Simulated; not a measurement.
## Co2NiSe4: which magnetic order is lowest

Wanted: the moments of Co2NiSe4 and the energy of each order that was tried.

Main program and level: unnamed code; LDA with U = 2.1 eV on Co d and U = 3.6 eV on Ni d; plane-wave spin-polarised DFT, collinear, default PAW files, self-consistent single point.

### 1. The starting structure

It takes space group C2/m (No. 12, monoclinic). Conventional cell: a = 12.226 Å, b = 3.544 Å, c = 6.118 Å, α = 90.00°, β = 119.19°, γ = 90.00°. Nearest to Co lie 6 Se at 2.33 to 2.47 Å. Nearest to Ni lie 6 Se at 2.47 to 2.49 Å. Nearest to Se lie 3 Co at 2.33 to 2.37 Å and 1 Ni at 2.47 Å. Se has 3 Co at 2.42 to 2.47 Å and 2 Ni at 2.49 Å nearest. Farther neighbours and most contacts between anions are not listed.

### 2. Order 1, typed as ferro +++

A self-consistent run from these starting moments shows which magnetic state they lead to.

All moments start parallel, the simplest order.

The input, input.yaml:

```yaml
crystal:
  lattice:
    - [6.1129115603, -1.77194528, 0.0]
    - [6.1129115603, 1.77194528, 0.0]
    - [-2.9837682343, 0.0, 5.3413840134]
  atoms:
    - { symbol: Co, position: [0.25986448, 0.25986448, 0.27561865], spin: 3.0 }
    - { symbol: Co, position: [0.74013552, 0.74013552, 0.72438135], spin: 3.0 }
    - { symbol: Ni, position: [0.0, 0.0, 0.0], spin: 2.0 }
    - { symbol: Se, position: [0.12918035, 0.12918035, 0.46049716] }
    - { symbol: Se, position: [0.87081965, 0.87081965, 0.53950284] }
    - { symbol: Se, position: [0.36369462, 0.36369462, 0.02555858] }
    - { symbol: Se, position: [0.63630538, 0.63630538, 0.97444142] }
magnetization:
  spin_polarized: true
kpoints:
  mp_grid: { grid: [8, 8, 4] }
hamiltonian:
  xc: lda
  hubbard:
    sites:
      - { species: Co, l: d, u_eff: 2.1 }
      - { species: Ni, l: d, u_eff: 3.6 }
    projectors: ortho-atomic
scf:
  occupations: { method: fermi_dirac, width: 0.05 }
checkpoint:
  write: ground.run
  compress: false
  write_wavefunctions: false
  write_every: 100000
```

Command:

```console
$ dft run input.yaml --threads 4 --pin off --max-ram 8192MiB --backend cpu --events-out ev --progress --plain --runs-dir out
```

Numbers of over 12 decimals in the logs are rounded to 6 here.

Log:

```text
Engine: dft, aarch64-unknown-linux-gnu
Pseudopotentials: kind: paw
Pseudopotential: Co, paw, valence charge 17, recommended cutoff 420 eV (normal), Co.paw
Pseudopotential: Ni, paw, valence charge 18, recommended cutoff 420 eV (normal), Ni.paw
Pseudopotential: Se, paw, valence charge 16, recommended cutoff 420 eV (normal), Se.paw
Functional definition: SPW92
  exchange = slater_x
  correlation = pw_c
Crystal: 7 atoms, lattice volume = 115.713 Å³
Basis set: ecut = 420 eV, 2255 PW (Γ)
Bands: 75, of which v1, the nominal top of the filled ones, is band 58 counted from 1 (57 counted from 0)
Symmetry: 4 space group operations
Space group: C2/m (ITA 12), of the structure as read, at distance tolerance 4.9e-5 Å
Magnetic group: BNS 12.58 (UNI 65), of the structure as read, at distance tolerance 4.9e-5 Å
k-points: 78 of 256
Non-local potential: Co, projectors of the file, l = 0: 3, l = 1: 2, l = 2: 3, l = 3: 1
Non-local potential: Ni, projectors of the file, l = 0: 3, l = 1: 2, l = 2: 3, l = 3: 1
Non-local potential: Se, projectors of the file, l = 0: 2, l = 1: 2, l = 2: 3, l = 3: 1
PAW form: soft (Blöchl's): semilocal exchange-correlation on the pseudo side does not see the compensation charge
PAW frozen core: Co, regenerated for the run's functional, and the local potential with it (the file was generated under x = pbe(κ = 0.804, μ = 0.219515), c = pbe(β = 0.066725))
PAW frozen core: Ni, regenerated for the run's functional, and the local potential with it (the file was generated under x = pbe(κ = 0.804, μ = 0.219515), c = pbe(β = 0.066725))
PAW frozen core: Se, regenerated for the run's functional, and the local potential with it (the file was generated under x = pbe(κ = 0.804, μ = 0.219515), c = pbe(β = 0.066725))
PAW one-centre angular grid: Co, 590 points (default); XC on 64 Gauss nodes
PAW one-centre angular grid: Ni, 590 points (default); XC on 64 Gauss nodes
PAW one-centre angular grid: Se, 590 points (default); XC on 64 Gauss nodes
Initial density: superposition of atomic densities (chi_scale 0.1, normalization cell, long waves kept (reshape's long-wave potential 0.05 eV rms))
Starting moments: Σ|m| = 8 μB on 3 of 7 sites
Initial wavefunctions: pseudopotential atomic-orbital guess
Functional: x = slater, c = lda
SCF iter   1: F=—  HF=-37436.270767 eV  |F-HF|=—  |Δ(HF+E_count)|=         —  Δρ=2.79e-1 (↑5.23e-2 ↓2.79e-1)  dr2=1.03e2  dr2_m=2.10e1  M=2.248 μB ∫|m|=2.666 μB  β_m=0.30  ethr=3.10e-3  ⟨swp⟩=5.8  Hψ=41423  notcnv=0  defer=30
preconditioner: auto → Kerker (q_TF=auto, 2.729 Å⁻¹)  [metal: Δε(μ)=0.004 eV  Ē_g=11.561 eV  σ=0.050 eV  W_gap=0.02  n_scr=38 (ndim 8)  ℏωp=24.9 eV  f_vac=0.017  D(μ)=5.56/eV (n_scr^D=46)]
spin=Collinear: Kerker preconditioning applied to the charge; magnetization (m = ρ↑ − ρ↓) channel mixes plain (no charge-response kernel on spin).
SCF iter   2: F=—  HF=-37431.540770 eV  |F-HF|=—  |Δ(HF+E_count)|=    4.73e0  Δρ=1.39e-1 (↑1.12e-1 ↓1.39e-1)  dr2=2.87e1  dr2_m=5.65e0  M=3.113 μB ∫|m|=3.746 μB  β_m=0.30  ethr=3.10e-3  ⟨swp⟩=3.1  Hψ=26365  notcnv=0  defer=1288
SCF iter   3: F=—  HF=-37429.978043 eV  |F-HF|=—  |Δ(HF+E_count)|=    1.56e0  Δρ=9.21e-2 (↑5.68e-2 ↓9.21e-2)  dr2=1.22e1  dr2_m=4.79e0  M=2.219 μB ∫|m|=2.897 μB  β_m=0.30  ethr=3.10e-3  ⟨swp⟩=3.0  Hψ=24828  notcnv=0  defer=1320
SCF iter   4: F=—  HF=-37429.301952 eV  |F-HF|=—  |Δ(HF+E_count)|=   6.76e-1  Δρ=5.61e-2 (↑5.61e-2 ↓5.04e-2)  dr2=2.15e0  dr2_m=2.45e0  M=2.106 μB ∫|m|=2.842 μB  β_m=0.30  ethr=3.10e-3  ⟨swp⟩=2.1  Hψ=14747  notcnv=0  defer=1339
SCF iter   5: F=—  HF=-37429.504387 eV  |F-HF|=—  |Δ(HF+E_count)|=   2.02e-1  Δρ=5.21e-2 (↑5.21e-2 ↓2.05e-2)  dr2=4.19e0  dr2_m=6.67e-1  M=2.574 μB ∫|m|=3.137 μB  β_m=0.30  ethr=1.85e-3  ⟨swp⟩=3.0  Hψ=19046  notcnv=0  defer=1339
SCF iter   6: F=—  HF=-37429.722355 eV  |F-HF|=—  |Δ(HF+E_count)|=   2.18e-1  Δρ=6.89e-2 (↑1.84e-2 ↓6.89e-2)  dr2=4.09e0  dr2_m=1.87e0  M=1.489 μB ∫|m|=2.348 μB  β_m=0.30  ethr=1.85e-3  ⟨swp⟩=2.7  Hψ=16879  notcnv=0  defer=1288
SCF iter   7: F=—  HF=-37429.497071 eV  |F-HF|=—  |Δ(HF+E_count)|=   2.25e-1  Δρ=3.05e-2 (↑3.05e-2 ↓2.42e-2)  dr2=8.18e-2  dr2_m=7.83e-1  M=1.666 μB ∫|m|=2.398 μB  β_m=0.30  ethr=1.85e-3  ⟨swp⟩=2.3  Hψ=14637  notcnv=0  defer=1292
SCF iter   8: F=—  HF=-37429.659488 eV  |F-HF|=—  |Δ(HF+E_count)|=   1.62e-1  Δρ=4.30e-2 (↑1.56e-2 ↓4.30e-2)  dr2=1.14e0  dr2_m=8.23e-1  M=1.333 μB ∫|m|=2.133 μB  β_m=0.30  ethr=7.05e-5  ⟨swp⟩=2.1  Hψ=16818  notcnv=0  defer=1347
SCF iter   9: F=—  HF=-37429.720248 eV  |F-HF|=—  |Δ(HF+E_count)|=   6.08e-2  Δρ=3.10e-2 (↑1.65e-2 ↓3.10e-2)  dr2=2.93e-1  dr2_m=5.84e-1  M=1.229 μB ∫|m|=1.992 μB  β_m=0.30  ethr=7.05e-5  ⟨swp⟩=2.1  Hψ=22283  notcnv=0  defer=1324
SCF iter  10: F=—  HF=-37429.762885 eV  |F-HF|=—  |Δ(HF+E_count)|=   4.26e-2  Δρ=2.04e-2 (↑1.96e-2 ↓2.04e-2)  dr2=1.15e-2  dr2_m=4.20e-1  M=1.147 μB ∫|m|=1.857 μB  β_m=0.30  ethr=7.05e-5  ⟨swp⟩=2.0  Hψ=20666  notcnv=0  defer=1327
[...]
spin-set hold released at iteration 10 (site moments contracting): the magnetisation degrees of freedom join the quasi-Newton model from the next iteration; the mixer history was flushed
[...]
SCF 1 converged in 26 iterations: F = -37429.958112 eV  dr2 = 5.30e-9
  greatest PAW one-centre occupation: 1.003 electrons in one spin orbital (limit 2), on the Ni atom at site 2 (counted from 0), in its partial waves of l = 1
Symmetry: 1 space group operations
k-points: 132 of 256 (time reversal used)
[...]
preconditioner: auto → Kerker (q_TF=auto, 2.729 Å⁻¹)  [metal: Δε(μ)=0.004 eV  Ē_g=11.564 eV  σ=0.050 eV  W_gap=0.02  n_scr=38 (ndim 8)  ℏωp=24.9 eV  f_vac=0.017  D(μ)=5.67/eV (n_scr^D=46)]
spin=Collinear: Kerker preconditioning applied to the charge; magnetization (m = ρ↑ − ρ↓) channel mixes plain (no charge-response kernel on spin).
[...]
SCF iter  16: F=—  HF=-37429.958127 eV  |F-HF|=—  |Δ(HF+E_count)|=   2.16e-4  Δρ=2.95e-4 (↑2.95e-4 ↓2.11e-4)  dr2=2.69e-4  dr2_m=1.09e-5  M=0.648 μB ∫|m|=0.714 μB  β_m=0.80  ethr=3.06e-6  ⟨swp⟩=1.4  Hψ=17911  notcnv=0  defer=2192
SCF iter  17: F=—  HF=-37429.958117 eV  |F-HF|=—  |Δ(HF+E_count)|=   9.96e-6  Δρ=1.62e-4 (↑1.41e-4 ↓1.62e-4)  dr2=8.42e-5  dr2_m=3.82e-6  M=0.649 μB ∫|m|=0.716 μB  β_m=0.76  ethr=2.32e-7  ⟨swp⟩=1.9  Hψ=20160  notcnv=0  defer=2192
SCF iter  18: F=—  HF=-37429.958117 eV  |F-HF|=—  |Δ(HF+E_count)|=   3.15e-7  Δρ=1.55e-4 (↑7.83e-5 ↓1.55e-4)  dr2=5.48e-5  dr2_m=2.25e-6  M=0.650 μB ∫|m|=0.717 μB  β_m=0.64  ethr=7.25e-8  ⟨swp⟩=1.6  Hψ=22323  notcnv=0  defer=2192
SCF iter  19: F=—  HF=-37429.958112 eV  |F-HF|=—  |Δ(HF+E_count)|=   4.26e-6  Δρ=3.78e-5 (↑1.38e-5 ↓3.78e-5)  dr2=3.18e-6  dr2_m=2.30e-7  M=0.650 μB ∫|m|=0.717 μB  β_m=0.82  ethr=4.72e-8  ⟨swp⟩=1.5  Hψ=17868  notcnv=0  defer=2192
SCF iter  20: F=—  HF=-37429.958113 eV  |F-HF|=—  |Δ(HF+E_count)|=   5.16e-7  Δρ=5.79e-5 (↑5.63e-5 ↓5.79e-5)  dr2=1.24e-5  dr2_m=2.04e-8  M=0.650 μB ∫|m|=0.718 μB  β_m=0.82  ethr=2.74e-9  ⟨swp⟩=2.0  Hψ=22156  notcnv=0  defer=2192
SCF iter  21: F=—  HF=-37429.958112 eV  |F-HF|=—  |Δ(HF+E_count)|=   5.03e-7  Δρ=3.35e-5 (↑2.66e-5 ↓3.35e-5)  dr2=3.53e-6  dr2_m=5.60e-8  M=0.650 μB ∫|m|=0.718 μB  β_m=0.66  ethr=2.74e-9  ⟨swp⟩=2.0  Hψ=21933  notcnv=0  defer=2192
SCF iter  22: F=—  HF=-37429.958112 eV  |F-HF|=—  |Δ(HF+E_count)|=   1.41e-7  Δρ=1.25e-5 (↑1.25e-5 ↓1.16e-5)  dr2=5.32e-7  dr2_m=2.25e-9  M=0.650 μB ∫|m|=0.718 μB  β_m=0.51  ethr=2.74e-9  ⟨swp⟩=1.0  Hψ=17585  notcnv=0  defer=2192
iter 23 met the thresholds in force, and the SCF goes on: an eigenvalue changes by 0.88 meV, over its tolerance of 0.50 meV (output.eigenvalues, Limitations)
SCF iter  23: F=-37429.958112 eV  HF=-37429.958112 eV  |F-HF|=2.51e-8  |Δ(HF+E_count)|=   3.41e-8  Δρ=2.50e-6 (↑2.42e-6 ↓2.50e-6)  dr2=2.97e-8  dr2_m=2.19e-10  M=0.650 μB ∫|m|=0.718 μB  β_m=0.56  ethr=8.62e-11  ⟨swp⟩=2.0  Hψ=46817  notcnv=0
SCF iter  24: F=-37429.958112 eV  HF=-37429.958112 eV  |F-HF|=4.37e-9  |Δ(HF+E_count)|=  5.82e-10  Δρ=1.18e-6 (↑8.28e-7 ↓1.18e-6)  dr2=5.23e-9  dr2_m=8.32e-11  M=0.650 μB ∫|m|=0.718 μB  ethr=2.56e-11  ⟨swp⟩=1.1  Hψ=38522  notcnv=0
SCF 2 converged in 24 iterations: F = -37429.958112 eV  dr2 = 5.23e-9
an SCF from ferromagnetic starting moments (3.00, 3.00, 2.00, 0.00, 0.00, 0.00, 0.00 Bohr magnetons, atom by atom) closed no lower than the state that the run had reached (-0.00 meV in free energy), which stands; the SCF set out from the atoms and, under a Hubbard term, can stand on another filling of the shells than the run's state, so that by this SCF it is not known whether that order lies lower
SCF converged after 26 iterations
an eigenvalue changed by more than its tolerance at an iteration that met the thresholds in force, so the SCF went on 1 time: the last check found none over its tolerance
Magnetization: 0.6502 μB (58.3251 up, 57.6749 down)
Absolute magnetization: 0.7158 μB (∫|ρ↑−ρ↓|, with the PAW one-centre terms)
Spin contamination: 0.0753 ħ² per cell (⟨S²⟩ above its minimum at these occupations)
Per-site moments (μB) at R_I (Å): [(0.034576, 0.963029), (0.034576, 0.963029), (0.502730, 1.018152), (0.008346, 0.963029), (0.008346, 0.963029), (0.015489, 0.997395), (0.015489, 0.997395)]
Free energy (F): -37429.958112 eV
Harris-Foulkes:  -37429.958112 eV  (|F-HF|=4.68e-9)
Internal energy: -37429.937622 eV  (E = F + TS)
E sigma→0 (E₀):  -37429.947867 eV
Entropy (-TS):   -0.020490 eV (-2.927 meV/atom)
Fermi energy:    12.548674 eV
--- Per-component energies (eV) ---
  E_band       = -2356.175709
  E_kinetic    = 1672.895269
  E_local      = -20430.806303  (includes V_loc(G=0)·N_el)
  E_nonlocal   = -771.293104
  E_hartree    = 9396.964894
  E_xc         = -813.318359
  E_vxc        = -911.713316  (∫ρ·V_xc dr)
  E_hubbard    = 4.055495  (on-site DFT+U / exact-exchange correction)
  E_vhub       = -24.834965  (the Hubbard potential's part of the band-sum identity)
  E_paw        = -11795.337997  (= ΣΔE_a)
  E_vpaw       = -684.352617  (= ΣTr[D̂ρ^β])
  E_aug_tail   = -0.002017  (compensation charges beyond the density's cutoff)
  E_ewald      = -14703.235571
  E_core_change = 10.140071  (= ΣΔE_core)
  E_smearing   = -0.020490  (= −TS)
  E_closure    = -0.000000  (closes the sum)
  Σ components = -37429.958112   (vs F -37429.958112, Δ=0.00e0)
Occupation matrices written to <dir>
```

Elapsed: 3.2 min, on 4 threads of Arm Neoverse V2, shared host; peak memory 2 GiB; 12 min of CPU time.

Reading the cycles: dr2 is the Hartree energy of the density residual (eV), the measure of convergence; HF is the Harris–Foulkes estimate of the energy, which meets the free energy F at convergence.

Site moment by atom:

| atom | site moment (μB) |
| --- | --- |
| Co1 | 0.035 |
| Co2 | 0.035 |
| Ni3 | 0.503 |
| Se4 | 0.008 |
| Se5 | 0.008 |
| Se6 | 0.015 |
| Se7 | 0.015 |

The run ends ferromagnetic, with moments up to 0.503 μB; some typed moments fell under 0.15 μB.

### 3. Order 2, typed as ferri ++−

Now an order with opposed moments, at the same cutoff and smearing.

To compare like with like, the orbital state of the lowest run so far is carried over.

The input, input.yaml:

```yaml
crystal:
  lattice:
    - [6.1129115603, -1.77194528, 0.0]
    - [6.1129115603, 1.77194528, 0.0]
    - [-2.9837682343, 0.0, 5.3413840134]
  atoms:
    - { symbol: Co, position: [0.25986448, 0.25986448, 0.27561865], spin: 3.0 }
    - { symbol: Co, position: [0.74013552, 0.74013552, 0.72438135], spin: 3.0 }
    - { symbol: Ni, position: [0.0, 0.0, 0.0], spin: -2.0 }
    - { symbol: Se, position: [0.12918035, 0.12918035, 0.46049716] }
    - { symbol: Se, position: [0.87081965, 0.87081965, 0.53950284] }
    - { symbol: Se, position: [0.36369462, 0.36369462, 0.02555858] }
    - { symbol: Se, position: [0.63630538, 0.63630538, 0.97444142] }
magnetization:
  spin_polarized: true
kpoints:
  mp_grid: { grid: [8, 8, 4] }
hamiltonian:
  xc: lda
  hubbard:
    occupation_matrices:
      a0_more:
        matrix:
          - [0.9283, 0.0496, 0.0, 0.0584, 0.0]
          - [0.0496, 0.7915, 0.0, -0.1682, 0.0]
          - [0.0, 0.0, 0.6517, 0.0, 0.1414]
          - [0.0584, -0.1682, 0.0, 0.766, 0.0]
          - [0.0, 0.0, 0.1414, 0.0, 0.8893]
      a0_less:
        matrix:
          - [0.9217, 0.056, 0.0, 0.0657, 0.0]
          - [0.056, 0.7865, 0.0, -0.176, 0.0]
          - [0.0, 0.0, 0.6493, 0.0, 0.1419]
          - [0.0657, -0.176, 0.0, 0.7571, 0.0]
          - [0.0, 0.0, 0.1419, 0.0, 0.8817]
      a1_more:
        matrix:
          - [0.9283, 0.0496, 0.0, 0.0584, 0.0]
          - [0.0496, 0.7915, 0.0, -0.1682, 0.0]
          - [0.0, 0.0, 0.6517, 0.0, 0.1414]
          - [0.0584, -0.1682, 0.0, 0.766, 0.0]
          - [0.0, 0.0, 0.1414, 0.0, 0.8893]
      a1_less:
        matrix:
          - [0.9217, 0.056, 0.0, 0.0657, 0.0]
          - [0.056, 0.7865, 0.0, -0.176, 0.0]
          - [0.0, 0.0, 0.6493, 0.0, 0.1419]
          - [0.0657, -0.176, 0.0, 0.7571, 0.0]
          - [0.0, 0.0, 0.1419, 0.0, 0.8817]
      a2_more:
        matrix:
          - [0.8657, 0.0175, 0.0, -0.0037, 0.0]
          - [0.0175, 0.969, 0.0, -0.0013, 0.0]
          - [0.0, 0.0, 0.9702, 0.0, -0.0048]
          - [-0.0037, -0.0013, 0.0, 0.9781, 0.0]
          - [0.0, 0.0, -0.0048, 0.0, 0.9283]
      a2_less:
        matrix:
          - [0.7892, 0.0294, 0.0, -0.0038, 0.0]
          - [0.0294, 0.9595, 0.0, -0.0014, 0.0]
          - [0.0, 0.0, 0.9562, 0.0, -0.0531]
          - [-0.0038, -0.0014, 0.0, 0.9735, 0.0]
          - [0.0, 0.0, -0.0531, 0.0, 0.5532]
    sites:
      - { site: 0, l: d, u_eff: 2.1, starting_ns: [{ spin: up, occupation_matrix: a0_more }, { spin: down, occupation_matrix: a0_less }] }
      - { site: 1, l: d, u_eff: 2.1, starting_ns: [{ spin: up, occupation_matrix: a1_more }, { spin: down, occupation_matrix: a1_less }] }
      - { site: 2, l: d, u_eff: 3.6, starting_ns: [{ spin: up, occupation_matrix: a2_less }, { spin: down, occupation_matrix: a2_more }] }
    projectors: ortho-atomic
scf:
  occupations: { method: fermi_dirac, width: 0.05 }
  lower_state_search: "off"
checkpoint:
  write: ground.run
  compress: false
  write_wavefunctions: false
  write_every: 100000
```

Log:

```text
[...]
Crystal: 7 atoms, lattice volume = 115.713 Å³
Basis set: ecut = 420 eV, 2255 PW (Γ)
Bands: 75, of which v1, the nominal top of the filled ones, is band 58 counted from 1 (57 counted from 0)
Symmetry: 4 space group operations
[...]
k-points: 78 of 256
[...]
Starting moments: Σ|m| = 8 μB on 3 of 7 sites
[...]
SCF iter   1: F=—  HF=-37438.790104 eV  |F-HF|=—  |Δ(HF+E_count)|=         —  Δρ=2.89e-1 (↑5.21e-2 ↓2.89e-1)  dr2=9.91e1  dr2_m=2.46e1  M=-0.027 μB ∫|m|=1.996 μB  β_m=0.30  ethr=3.10e-3  ⟨swp⟩=5.8  Hψ=41494  notcnv=0  defer=35
[...]
SCF iter  23: F=-37429.958112 eV  HF=-37429.958112 eV  |F-HF|=1.07e-8  |Δ(HF+E_count)|=   2.28e-8  Δρ=2.22e-6 (↑2.22e-6 ↓1.72e-6)  dr2=1.34e-8  dr2_m=5.41e-10  M=-0.650 μB ∫|m|=0.718 μB  ethr=8.62e-11  ⟨swp⟩=1.7  Hψ=30280  notcnv=0
SCF 1 converged in 23 iterations: F = -37429.958112 eV  dr2 = 1.34e-8
[...]
SCF converged after 23 iterations
Magnetization: -0.6502 μB (57.6749 up, 58.3251 down)
Absolute magnetization: 0.7158 μB (∫|ρ↑−ρ↓|, with the PAW one-centre terms)
[...]
Per-site moments (μB) at R_I (Å): [(-0.034579, 0.963029), (-0.034579, 0.963029), (-0.502755, 1.018152), (-0.00834491, 0.963029), (-0.00834491, 0.963029), (-0.015487, 0.997395), (-0.015487, 0.997395)]
Free energy (F): -37429.958112 eV
[...]
Internal energy: -37429.937622 eV  (E = F + TS)
E sigma→0 (E₀):  -37429.947867 eV
Entropy (-TS):   -0.020490 eV (-2.927 meV/atom)
Fermi energy:    12.548678 eV
[...]
--- Specified on-site occupations, and those of the state reported ---
  electrons in the specified blocks: 24.9891 specified, 24.9893 found
  site 0 (l=d) ↓: largest change of an orbital's occupation 0.0214; electrons 3.9963 specified, 4.0269 found; spectral distance 0.0170
[...]
site 1 (l=d) ↑: largest change of an orbital's occupation 0.0213; electrons 4.0268 specified, 3.9963 found; spectral distance 0.0169
[...]
Occupation matrices written to <dir>
```

Run time: 42 s. Hardware: 4 threads; peak memory 1.4 GiB; 2.7 min of CPU time.

Site moment by atom:

| atom | site moment (μB) |
| --- | --- |
| Co1 | -0.035 |
| Co2 | -0.035 |
| Ni3 | -0.503 |
| Se4 | -0.008 |
| Se5 | -0.008 |
| Se6 | -0.015 |
| Se7 | -0.015 |

The run ends ferromagnetic, with moments up to 0.503 μB; some typed moments fell under 0.15 μB.

[end of part 1 of 2]

[Logs and program files are shortened in this print: banners, set-up blocks, solver, clock and traceback lines can be left out without a mark of their own.]

[Logs are printed without paths, hosts, clocks, repeated set-up lines and the standing remarks that a program may print on its own settings, such as how far it seeks lower states.]

[Hosts, paths, dates, database ids (printed as entryN), source tags and the programs' standing remarks are cut or masked in the printed files.]

[Where a cell is said to come from a database of computed structures, the database is the Materials Project.]
